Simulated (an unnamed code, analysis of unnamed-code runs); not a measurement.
# The antisite P_B in BP (F-43m) at charge 0, part 2 of 2

How does the lattice of BP (F-43m) respond to P_B at charge 0, and which states lie at the filling edge? The model is a cell of 64 host atoms with 1 B taken out and 1 P put in.

unnamed code; plane-wave PAW DFT, LDA; relaxation and single points of a defect supercell.

So far: The structure; Relaxing the atoms, LDA.

## Step 3: Levels and charges at this geometry

Level of this step: plane-wave PAW DFT, LDA; single point of a neutral defect supercell on the structure relaxed with LDA (unnamed code).

Defect states can disperse in a cell of this size, so the energy is taken again at a 2×2×2 shifted mesh, on the relaxed structure. This run also reports how far each state near the gap is spread, and the spin density at the nuclei.

The sampling is now a 2×2×2 shifted mesh.

The input, q0_M2.point/input.yaml:

```yaml
crystal:
  checkpoint: "../q0_M2.relax_smeared.run"
  host: checkpoint
basis:
  ecutwfc: 420
  xc_grid: 2
hamiltonian:
  xc: lda
kpoints:
  mp_grid: { grid: [2, 2, 2], shift: [0.5, 0.5, 0.5] }
magnetization:
  spin_polarized: true
  initial_magnetization: 2
  spin_locking: { lock_magnetization: hard }
scf:
  occupations: { method: fermi_dirac, width: 0.01 }
  max_iter: 80
output:
  forces: true
  eigenvalues: true
  charged_corrections:
    epsilon: 9.3
    static_epsilon: 9.45
    defect_position: [0.5, 0.5, 0.5]
  eigenstates: { localisation: true }
  populations: true
  efg: {}
  band_densities: [{ bands: [v1, v1] }, { bands: [c1, c1] }]
  write_density: true
  write_potential: true
  volumetric_format: npy
checkpoint:
  write: "../q0_M2.point.run"
  compress: false
  write_wavefunctions: false
  write_every: 100000
```

The run is started by

```
> dft run input.yaml --threads 4 --pin off --max-ram 7536MiB --backend cpu --events-out ev --progress --plain --runs-dir out
```

Numbers of over 12 decimals in the logs are rounded to 6 here.

Log:

```text
[...]
Warning: the atoms were moved onto the symmetric positions of the space group found under crystal.symmetry.tolerance 1.0e-5 (fractional; [...]
crystal.checkpoint: the structure is that of <dir>, a `relax` run, at its step 8: its result, under lda at a charge of 0 e; 64 atoms read, 0 with a starting moment; no density is read with it (checkpoint.read); crystal.structure_sha256 for this input is
[...]
Crystal: 64 atoms, lattice volume = 724.303 Å³
Basis set: ecut = 420 eV, 14147 PW (Γ), exchange–correlation on 128×128×128 points (8 copies of the dense FFT grid, shifted against one another)
Bands: 194, of which v1, the nominal top of the filled ones, is band 129 counted from 1 (128 counted from 0)
Symmetry: 2 space group operations
[...]
k-points: 3 of 8 (time reversal used)
[...]
Starting moments: Σ|m| = 2 μB on 64 of 64 sites
[...]
SCF iter   1: F=—  HF=-28651.812512 eV  |F-HF|=—  |Δ(HF+E_count)|=         —  Δρ=4.83e-2 (↑4.72e-2 ↓4.83e-2)  dr2=7.57e1  dr2_m=6.16e-3  M=2.000 μB ∫|m|=2.000 μB  β_m=0.30  ethr=3.10e-3  ⟨swp⟩=7.2  Hψ=5580  notcnv=0  defer=223
[...]
SCF iter   9: F=-28624.781781 eV  HF=-28624.781781 eV  |F-HF|=5.71e-9  |Δ(HF+E_count)|=   6.02e-9  Δρ=5.38e-7 (↑5.38e-7 ↓5.00e-7)  dr2=1.23e-8  dr2_m=2.00e-10  M=2.000 μB ∫|m|=2.001 μB  ethr=3.88e-11  ⟨swp⟩=22.3  Hψ=11107  notcnv=0
SCF 1 converged in 9 iterations: F = -28624.781781 eV  dr2 = 1.23e-8
[...]
SCF converged after 9 iterations
Stability checked in part: among states of this total moment the steps that led to this state did not find it unstable. No probe was made; neither looks for a lower state of another moment (fixed_total_moment; see scf.lower_state_search)
Magnetization: 2.0000 μB (130.0000 up, 128.0000 down)
Absolute magnetization: 2.0009 μB (∫|ρ↑−ρ↓|, with the PAW one-centre terms)
[...]
Per-site moments (μB) at R_I (Å): [(0.00461849, 0.803905), (0.00602268, 0.801601), (0.00543377, 0.800429), [... 61 left out ...]
Free energy (F): -28624.781781 eV
[...]
Internal energy: -28624.778164 eV  (E = F + TS)
E sigma→0 (E₀):  -28624.779972 eV
Entropy (-TS):   -0.003616 eV (-0.057 meV/atom)
Fermi energy:    10.914119 (↑ 11.077319, ↓ 9.964901) eV
[...]
--- Forces (eV/Å), atoms counted from 1 ---
  atom   1  B     -0.00743091     0.00718439    -0.00718439
  atom   2  B     -0.05686268    -0.04187995     0.04187995
  [... 5 atoms left out ...]
  atom   8  P      0.07211596     0.05245482    -0.05245482
  [... 19 atoms left out ...]
  atom  28  B      0.07163855    -0.07244775     0.07214063
  [... 2 atoms left out ...]
  atom  31  P      0.28747520    -0.29044767     0.29044767
  [... 2 atoms left out ...]
  atom  34  B     -0.00903505    -0.14208313     0.14208313
  [... 9 atoms left out ...]
  atom  44  B      0.14068684     0.00965295     0.14194319
  [... 1 atom left out ...]
  atom  46  P     -0.05084928    -0.07726010    -0.05422108
  [... 3 atoms left out ...]
  atom  50  B     -0.09792418    -0.11045600     0.09334320
  atom  51  B      0.14068684    -0.14194319    -0.00965295
  [... 1 atom left out ...]
  atom  53  P     -0.05084928     0.05422108     0.07726010
  [... 3 atoms left out ...]
  atom  57  P     -0.41332221     0.41644158    -0.41644158
  [... 7 atoms left out ...]
  max |Σ_I F_I| component: 1.20e-5 eV/Å
--- PAW observables at the nuclei: V_zz in 10²¹ V/m², potentials from the cell's mean, atoms counted from 1 ---
  [... 14 lines on atoms farther from the defect left out ...]
  atom   8  P  V_zz =    +7.879485   η = 0.0097   by run symmetry: allowed
            electrostatic potential = -1496.014107 V   contact ρ = 15877.141359 e/Å³   contact ρ_s (e/Å³): all electrons +0.569202, valence +0.556602
  [... 38 lines on atoms farther from the defect left out ...]
  atom  28  B  V_zz =    +0.211235   η = 0.1779   by run symmetry: allowed
[...]
atom  31  P  V_zz =    +7.608129   η = 0.0003   by run symmetry: allowed
[...]
atom  34  B  V_zz =    +0.204534   η = 0.0455   by run symmetry: allowed
[...]
atom  44  B  V_zz =    +0.204593   η = 0.0445   by run symmetry: allowed
[...]
atom  46  P  V_zz =    +7.880736   η = 0.0103   by run symmetry: allowed
[...]
atom  50  B  V_zz =    +0.245098   η = 0.1758   by run symmetry: allowed
[...]
atom  51  B  V_zz =    +0.204593   η = 0.0445   by run symmetry: allowed
[...]
atom  53  P  V_zz =    +7.880736   η = 0.0103   by run symmetry: allowed
[...]
atom  57  P  V_zz =    -0.176483   η = 0.0027   by run symmetry: allowed
[...]
--- Band table (eV; the first three rows and the last of 6) ---
[...]
[... further k-points left out ...]
--- Löwdin populations: 64 sites ---
  site symbol       q [e]    m [muB]
     0      B      3.7078     0.0132
     1      B      3.7129     0.0185
  [... 5 atoms left out ...]
     7      P      4.2744     0.0779
  [... 19 atoms left out ...]
    27      B      3.7299     0.0168
  [... 2 atoms left out ...]
    30      P      4.3218     0.1155
  [... 2 atoms left out ...]
    33      B      3.7314     0.0221
  [... 9 atoms left out ...]
    43      B      3.7314     0.0221
  [... 1 atom left out ...]
    45      P      4.2745     0.0782
  [... 3 atoms left out ...]
    49      B      3.7314     0.0215
    50      B      3.7314     0.0221
  [... 1 atom left out ...]
    52      P      4.2745     0.0782
  [... 3 atoms left out ...]
    56      P      4.7541     0.2037
  [... 7 atoms left out ...]
  spilling = 0.009400 (of n_electrons = 258.000000)
--- Band densities, each state counted as filled ---
  window                                       electrons  max residual (eV)  cut levels
  bands: [v1, v1]                    1.000000 + 1.000000             1.3e-4           0
  bands: [c1, c1]                    1.000000 + 1.000000             1.5e-4           2
```

It took 76 s on 4 threads of Arm Neoverse V1, shared host; peak memory 2.9 GiB; 4.9 min of CPU time.

Under LDA at a 2×2×2 shifted mesh the largest force component on this structure is 0.42 eV/Å, so it isn't at rest in these settings.

States next to the filling edge at the first k-point, on the run's own zero (eigenstates.tsv). The participation number counts the atoms that a state is spread over, of 64; bands count from 0.

```
spin  band  energy (eV)  occupation  participation  largest share on  share
down   122        8.099        1.00           49.4               B33   0.04
down   123        8.441        1.00           53.6                B1   0.04
down   124        8.449        1.00           55.0                B1   0.03
down   125        8.469        1.00           54.2               B33   0.03
down   126        9.158        1.00           63.0                B1   0.02
down   127        9.159        1.00           62.7                B9   0.02
down   128       10.800        0.00           37.6               P57   0.07
down   129       11.082        0.00           43.8               P57   0.08
down   130       11.181        0.00           58.1               P57   0.04
down   131       11.533        0.00           48.7               P57   0.06
down   132       11.569        0.00           52.1               P57   0.05
  up   124        8.422        1.00           54.6                B1   0.04
  up   125        8.446        1.00           54.2               B33   0.03
  up   126        9.132        1.00           62.9                B1   0.02
  up   127        9.133        1.00           62.7               B41   0.02
  up   128       10.710        1.00           35.7               P57   0.08
  up   129       11.002        1.00           38.4               P57   0.10
  up   130       11.138        0.00           56.8               P57   0.05
  up   131       11.464        0.00           45.3               P57   0.07
  up   132       11.507        0.00           51.5               P57   0.05
  up   133       11.550        0.00           49.0               P57   0.07
  up   134       12.102        0.00           33.7               P57   0.10
```

Löwdin populations of the atoms near the centre, and their excess over far atoms of the same element, which can also hold differences between inequivalent host sites (the log counts sites from 0):

```
atom  distance from the centre (Å)  electrons  excess
 P57                          0.09      4.754   0.532
 P31                          2.15      4.322   0.099
 P53                          2.17      4.275   0.052
  P8                          2.17      4.274   0.052
 P46                          2.18      4.275   0.052
 B51                          3.20      3.731   0.015
 B34                          3.20      3.731   0.016
 B44                          3.20      3.731   0.015
```

The largest moments in the atoms' spheres: P57 0.09, P31 0.04, P46 0.03, P53 0.03, P8 0.03, B33 0.01 μB.

Contact couplings A = (2/3) μ0 ge μB gN μN ρs / (2S h), for each element's most abundant magnetic isotope:

```
atom  isotope  distance from the centre (Å)  contact spin density (e/Å³)  A (MHz)
 P57      31P                          0.09                         4.06    545.2
 P31      31P                          2.15                         1.24    167.0
 P46      31P                          2.18                        0.573     76.8
 P53      31P                          2.17                        0.573     76.8
  P8      31P                          2.17                        0.569     76.4
 P15      31P                          3.73                        0.518     69.6
 P23      31P                          3.72                        0.518     69.6
 P63      31P                          3.73                        0.518     69.5
  P7      31P                          4.91                        0.403     54.1
 P47      31P                          4.91                        0.402     54.0
```

Spin density in the ac plane at fractional y = 0.500, through the centre, with atoms of B and P within 0.45 Å of it.

Ten even steps from '_' (0.08 × 1e-2 e/Å³) to '@' (3.34 × 1e-2 e/Å³), each cell a mean:
```
....____________________________________________..
..________________________________________________
__________________________________________________
______....________________________________....____
________....______________________________________
__________________________________________________
__________________________....____________________
__________________....____........________________
________________....______..::::::..______________
________________..____::--==--::::....____________
____________________::++******--::....____________
____________________==**::--##++::......__________
______________......==##--++@@**::....____________
______________....::--**##@@@@==::....____________
______________....::::--==++==--::..______________
________________..::::::::::::::....______________
__________..______................________________
______________________........____________________
__________________________________________________
__________________________________________________
______....________________________________________
________..________________________________________
....____________________________________________..
....____________________________________________..
```
Columns run along a (9.0 Å), rows up along c (9.0 Å). Atoms in or near the plane, at fractional coordinates: B at (0.00, 0.00), B at (0.25, 0.25), B at (0.00, 0.50), B at (0.25, 0.75), B at (0.50, 0.00), B at (0.75, 0.25), P at (0.51, 0.49), B at (0.75, 0.75).

Electrostatic potential energy in the ac plane at fractional y = 0.500, through the centre, with atoms of B and P within 0.45 Å of it. With pseudopotentials it is smooth inside the atoms' cores, unlike the true potential.

Values in eV, 13 rows by 16 columns, each cell a mean:
```
-23   3  10  11  12  10   7 -14 -23   3  10  11  12  10   7 -14
  9   8   8   8   9   8   8   9   9   8   7   8   8   8   8   9
 12  10   6 -19 -27   3  10  11  12  10   7 -17 -28   1  10  11
 12  11   6 -24 -33   2  10  12  12  11   7 -21 -33   0  10  12
 10   8   7   7   7   8   9   9   9   9   9   8   7   8   8  10
-13   5   9  11  11  10   6 -15 -25  -4   9  11  11  10   7  -6
-42  -2  10  12  12  11   0 -40 -49 -22   8  12  12  11   6 -29
  0   7   8  10  11  10   6  -9 -17   0   9  11  11   9   8   3
 11   9   7   2   0   8   9  10  10  10   8   2  -1   6   8  10
 12  11   5 -32 -41   0  11  12  12  11   7 -29 -43  -3  10  12
 11  10   7  -7 -11   6   9  11  11  10   7  -5 -12   5   9  11
  5   7   8  10  10   9   7   6   5   7   8  10  10   9   8   6
-36   0  10  12  12  11   7 -25 -36   0  10  12  12  11   7 -24
```
Columns run along a (9.0 Å; values clipped at the 3rd and 97th percentile), rows up along c (9.0 Å). Atoms in or near the plane, at fractional coordinates: B at (0.00, 0.00), B at (0.25, 0.25), B at (0.00, 0.50), B at (0.25, 0.75), B at (0.50, 0.00), B at (0.75, 0.25), P at (0.51, 0.49), B at (0.75, 0.75).

Valence density in the ac plane at fractional y = 0.500, through the centre, with atoms of B and P within 0.45 Å of it. It is the smooth field of the valence electrons, not physical close to the nuclei.

Values in e/Å³, 13 rows by 16 columns, each cell a mean:
```
0.64 0.51 0.24 0.12 0.10 0.18 0.40 0.63 0.64 0.51 0.24 0.12 0.10 0.18 0.39 0.64
0.30 0.32 0.34 0.33 0.32 0.33 0.32 0.31 0.30 0.32 0.33 0.33 0.33 0.34 0.33 0.30
0.09 0.18 0.42 0.66 0.64 0.50 0.23 0.11 0.09 0.17 0.40 0.65 0.64 0.53 0.24 0.11
0.08 0.16 0.41 0.65 0.62 0.49 0.20 0.09 0.07 0.14 0.37 0.64 0.62 0.53 0.23 0.10
0.23 0.28 0.35 0.38 0.36 0.31 0.25 0.22 0.23 0.24 0.29 0.34 0.37 0.36 0.30 0.25
0.61 0.47 0.25 0.14 0.11 0.17 0.37 0.60 0.58 0.52 0.24 0.12 0.12 0.20 0.38 0.59
0.58 0.54 0.22 0.09 0.06 0.13 0.44 0.52 0.28 0.62 0.25 0.08 0.07 0.15 0.40 0.65
0.51 0.42 0.28 0.19 0.16 0.20 0.35 0.55 0.58 0.51 0.26 0.17 0.17 0.24 0.37 0.49
0.16 0.24 0.38 0.51 0.50 0.37 0.23 0.18 0.18 0.21 0.32 0.46 0.52 0.43 0.28 0.18
0.07 0.16 0.43 0.65 0.60 0.51 0.20 0.08 0.07 0.14 0.38 0.65 0.59 0.55 0.22 0.09
0.13 0.21 0.40 0.60 0.60 0.46 0.25 0.14 0.13 0.21 0.39 0.58 0.61 0.48 0.26 0.14
0.42 0.38 0.30 0.24 0.22 0.27 0.35 0.41 0.41 0.38 0.30 0.23 0.22 0.27 0.35 0.41
0.61 0.53 0.22 0.10 0.08 0.16 0.40 0.64 0.61 0.53 0.22 0.09 0.08 0.16 0.40 0.66
```
Columns run along a (9.0 Å), rows up along c (9.0 Å). Atoms in or near the plane, at fractional coordinates: B at (0.00, 0.00), B at (0.25, 0.25), B at (0.00, 0.50), B at (0.25, 0.75), B at (0.50, 0.00), B at (0.75, 0.25), P at (0.51, 0.49), B at (0.75, 0.75).

From the caveats of place-levels on the LDA run of this state at a 2×2×2 shifted mesh, each cut to its opening words:

- charge 0 (2 μB): its alignment with the host at atomic sites is doubtful: the mean over the far sites moves by -0.0667 eV from their farther parts to their nearer, more than [...]
- charge 0 (2 μB): its moments are held at its close (magnetization.spin_locking), by a field of 0.163 eV a Bohr magneton, and its energy and levels are of the state that this [...]

## Step 4: What came out

```json
{
 "charge": "0",
 "total moment": "2.00 μB, locked in the input",
 "energy over the lowest state of this charge, uncorrected": "0.33 eV",
 "energy gained in the first finished relaxation of this state as set up": "3.99 eV, from the randomly displaced start",
 "largest displacement from the ideal sites": "0.23 Å",
 "neighbours of P57": "P 2.14, P 2.14, P 2.14, P 2.24, B 3.12, B 3.12, B 3.12 Å",
 "move of P57 off its site": "0.09 Å",
 "states at the filling edge": "filled in part"
}
```

At charge 0 the cell relaxes by 3.99 eV from its start (a figure that depends in part on that start) in its first finished relaxation; after the last one (LDA) atoms stand up to 0.23 Å from the ideal sites. place-levels (LDA) holds charge 0 at 0 μB (lowest) and 2 μB (0.33 eV over the lowest), and puts (+1/0) at 0.88 eV above the valence top, with a gap of 1.14 eV. Another run of this charge, with another spin or start, lies 0.33 eV lower under LDA at a 2×2×2 shifted mesh, so this is not the ground state. The energy fell by 3.992 eV from the randomly displaced start; against the sites as typed, P53 ends farthest off, by 0.23 Å, once the mean shift is taken out. Under LDA at a 2×2×2 shifted mesh, some levels at the filling edge are filled in part, under a smearing of 0.01 eV. Under LDA the spin or a carrier reads as spread out; as far as it is, those hyperfine couplings shrink as the cell grows and aren't those of a centre alone. Limits: the images are only 9.0 Å apart; LDA makes the gap too small and tends to spread out bound carriers; force components of up to 0.42 eV/Å remain in a run at the final settings.

[Logs are printed without paths, hosts, clocks, repeated set-up lines and the standing remarks that a program may print on its own settings, such as how far it seeks lower states.]

[Hosts, paths, dates, database ids (printed as entryN), source tags and the programs' standing remarks are cut or masked in the printed files.]

[A defect's name tells the site on which it was built; relaxed atoms can leave that site.]

[For some hosts the program warned that the k-mesh of the response run may be too coarse for force constants and the static dielectric constant; such warnings are not shown here.]
